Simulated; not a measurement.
# What goes wrong in a band-gap calculation: ZrSe3 (P2_1/m), part 2 of 2

A sound r2SCAN run on ZrSe3 (P2_1/m) is set beside faulty ones.

DFT, r2SCAN, plane waves, PAW.

So far. Step 2 (The sound run: r2SCAN bands): The gap is indirect, with the least direct gap 0.30 eV higher.

## (5) Faulty input 3

File input.yaml:

```yaml
crystal:
  lattice:
    - [5.4109, 0.0, 0.0]
    - [0.0, 3.7488, 0.0]
    - [-1.2294209091, 0.0, 9.3636349901]
  atoms:
    - { symbol: Zr, position: [0.285, 0.25, 0.656] }
    - { symbol: Zr, position: [0.715, 0.75, 0.344] }
    - { symbol: Se, position: [0.762, 0.25, 0.554] }
    - { symbol: Se, position: [0.238, 0.75, 0.446] }
    - { symbol: Se, position: [0.456, 0.25, 0.174] }
    - { symbol: Se, position: [0.544, 0.75, 0.826] }
    - { symbol: Se, position: [0.888, 0.25, 0.169] }
    - { symbol: Se, position: [0.112, 0.75, 0.831] }
kpoints:
  mp_grid: { grid: [4, 6, 4] }
hamiltonian:
  xc: r2scan
scf:
  occupations: { method: fixed }
  n_extra_bands: 6
output:
  eigenvalues: true
  forces: true
  stress: true
basis:
  ENCUT: 500
```

On the command line:

```sh
$ dft run input.yaml --threads 3 --pin off --max-ram 92160MiB --backend cuda --events-out ev --progress --plain --runs-dir out --devices 1 --max-vram 13GiB
```

Numbers of over 12 decimals in the logs are rounded to 6 here.

Output:

```text
Error: YAML parse error: error: line 27 column 3: unknown field `ENCUT`, expected one of ecutwfc, ecutrho_ratio, smooth_cutoff_half_width, xc_grid, low_memory, fft_grid_basis, precision, gaussian, splines
  --> <input>:27:3
   |
25 |   stress: true
26 | basis:
27 |   ENCUT: 500
   |   ^ unknown field `ENCUT`, expected one of ecutwfc, ecutrho_ratio, smooth_cutoff_half_width, xc_grid, low_memory, fft_grid_basis, precision, gaussian, splines
28 | checkpoint: { write: ck, compress: false, write_wavefunctions: fals…
   |
```

Wall time 0.03 s (3 threads of AMD EPYC 7R13 (Zen 3), shared host); peak memory 0.027 GiB.

**Question.** What is wrong here?

The run ended with an error.

The program's message: “Error: YAML parse error: error: line 27 column 3: unknown field `ENCUT`, expected one of ecutwfc, ecutrho_ratio, smooth_cutoff_half_width, xc_grid, low_memory, fft_grid_basis, precision, gaussian, spl …”

The fault: a key or word of another program. The word belongs to another program; here the wavefunction cutoff is basis.ecutwfc, the mesh kpoints.mp_grid and the screened hybrid hse06.

## (6) Faulty input 4

input.yaml, the sections that differ from step 5:

```yaml
kpoints:
  mp_grid: { grid: [4, 6, 4] }
  band_path:
    path:
      - [0.0, 0.0, 0.0]
      - [0.0, 0.5, 0.0]
      - [0.0, 0.5, 0.5]
      - [0.0, 0.0, 0.5]
      - [-0.5, 0.0, 0.5]
      - [-0.5, 0.5, 0.5]
      - [-0.5, 0.5, 0.0]
      - [-0.5, 0.0, 0.0]
      - [-0.1, 0.0, 0.0]
    npoints: 1
scf:
  occupations: { method: fixed }
  n_extra_bands: 6
  max_iter: 3
output:
  eigenvalues: true
  forces: true
  stress: true
  write_density: true
  write_potential: true
  elf: true
  volumetric_format: npy
# crystal, hamiltonian: as in step 5
# basis: removed
```

Output:

```text
scf.n_extra_bands = 6 over 60 filled bands (N_el = 120.0): the run solves 66 bands
GPUs: using 1 of 1 available (devices: 1).
Engine: dft, x86_64-unknown-linux-gnu
Pseudopotentials: kind: paw
Pseudopotential: Zr, paw, valence charge 12, recommended cutoff 500 eV (meta_gga), Zr.paw
Pseudopotential: Se, paw, valence charge 16, recommended cutoff 500 eV (meta_gga), Se.paw
Functional definition: r2SCAN
  parameter k0 = 0.174
  parameter k1 = 0.065
  parameter a1 = 4.9479
  exchange = r2scan_x(k0 = k0, k1 = k1, a1 = a1)
  correlation = r2scan_c
device memory: the entry about to start is reckoned to put 4.8 GiB on a device that reports 48.5 GiB free (of which the cap on the GPU budget leaves the run 13.0 GiB)
GPU FFT provider: cuFFT
GPU libraries: cuBLAS 13.8.2, cuFFT 12.4.0, cuSOLVER 12.3.4
Crystal: 8 atoms, lattice volume = 189.936 Å³
Basis set: ecut = 500 eV, 4769 PW (Γ), exchange–correlation on 160×120×288 points (64 copies of the dense FFT grid, shifted against one another)
Bands: 66, of which v1, the nominal top of the filled ones, is band 60 counted from 1 (59 counted from 0)
Symmetry: 4 space group operations
Space group: P21/m (ITA 11), of the structure as read, at distance tolerance 5.7e-5 Å
k-points: 40 of 96
Non-local potential: Zr, projectors of the file, l = 0: 3, l = 1: 2, l = 2: 2, l = 3: 2
Non-local potential: Se, projectors of the file, l = 0: 2, l = 1: 2, l = 2: 3, l = 3: 1
PAW form: soft (Blöchl's): semilocal exchange-correlation on the pseudo side does not see the compensation charge
PAW frozen core: Zr, regenerated for the run's functional (the file was generated under x = pbe(κ = 0.804, μ = 0.219515), c = pbe(β = 0.066725))
PAW frozen core: Se, regenerated for the run's functional (the file was generated under x = pbe(κ = 0.804, μ = 0.219515), c = pbe(β = 0.066725))
PAW one-centre angular grid: Zr, 590 points (default); XC on 160 Gauss nodes
PAW one-centre angular grid: Se, 590 points (default); XC on 160 Gauss nodes
Initial density: superposition of atomic densities (neutral atoms: chi_scale 0, normalization atom), corrected by the library's trained network
Initial wavefunctions: pseudopotential atomic-orbital guess
GPU buffer pool allocated for 86400 grid points (all kernels)
GPU transforms: local potential: pruned to the plane-wave sphere, on 40×27×72; band sums: pruned to the plane-wave sphere, on 40×30×72
Functional: x = r2scan, c = r2scan; τ floored in thin density (d = 2e-4 eV/Å³)
SCF iter   1: F=—  HF=-41268.540561 eV  |F-HF|=—  |Δ(HF+E_count)|=         —  Δρ=9.51e-3  dr2=3.44e-1  dr2_τ=5.03e-2  ethr=1.77e-3  ⟨swp⟩=7.8  Hψ=23671  notcnv=0
preconditioner: auto → Resta (q_TF=auto, 2.527 Å⁻¹)  ε∞=5.6  [insulator: Δε(μ)=0.715 eV  Ē_g=8.326 eV  n_scr=52 (ndim 8)  ℏωp=17.9 eV  f_vac=0.062  ε∞_Penn≈5.6]
SCF iter   2: F=—  HF=-41268.620677 eV  |F-HF|=—  |Δ(HF+E_count)|=   8.01e-2  Δρ=3.93e-3  dr2=2.98e-2  dr2_τ=6.64e-3  ethr=2.87e-4  ⟨swp⟩=5.7  Hψ=15182  notcnv=0
SCF iter   3: F=—  HF=-41268.626563 eV  |F-HF|=—  |Δ(HF+E_count)|=   5.89e-3  Δρ=1.78e-3  dr2=4.32e-3  dr2_τ=1.79e-4  ethr=2.48e-5  ⟨swp⟩=5.0  Hψ=14818  notcnv=0
Error: did not converge after 3 iterations: dr2 = 4.32e-3 (threshold 1.00e-7), under the density mixer `msr1`, which `scf.mixing.algorithm: auto` chose by the deck's other keys (type `scf.mixing.algorithm: msr1` to keep it); at k-index 28, counted from 0 in this SCF's own list of k-points, the highest band that the last eigensolve's fill by count filled, 9.018996 eV, and the lowest that it left empty, 9.950017 eV, la [...]
```

Elapsed: 10 s, on 1 × NVIDIA H100 80GB HBM3 (shared by 6 runs) with 3 threads; peak memory 0.95 GiB.

Q: What is wrong here?

No converged result was reached; the numbers in the log don't describe the system.

The program's message: “Error: did not converge after 3 iterations: dr2 = 4.32e-3 (threshold 1.00e-7), under the density mixer `msr1`, which `scf.mixing.algorithm: auto` chose by the deck's other keys (type `scf.mixing.algor …”

The fault: too few SCF iterations. The loop ends before the density is self-consistent.

## (7) Results

| Item | Value |
| --- | --- |
| sound run | gap 0.63 eV |
| lattice typed in bohr | not converged |
| cutoff far too low | converged, gap 0.75 eV |
| a key or word of another program | refused |
| too few SCF iterations | not converged |

What this shows: 1 of the 4 faulty inputs ran to the end and printed a gap: a normal exit is no proof of a sound input, and warnings, forces and pressure in the log are worth a look.

[Paths, hosts, dates, memory and timing lines, banners, echoed tables and standing remarks are left out of the program output.]

[Logs are printed without paths, hosts, clocks, repeated set-up lines and the standing remarks that a program may print on its own settings, such as how far it seeks lower states.]

[Runs of the session that timed out or met a known fault of the program may be left out.]

[Cells called generated may have been cut or substituted from an entry of the Crystallography Open Database or the Materials Project.]

[Hosts, paths, dates, database ids (printed as entryN), source tags and the programs' standing remarks are cut or masked in the printed files.]
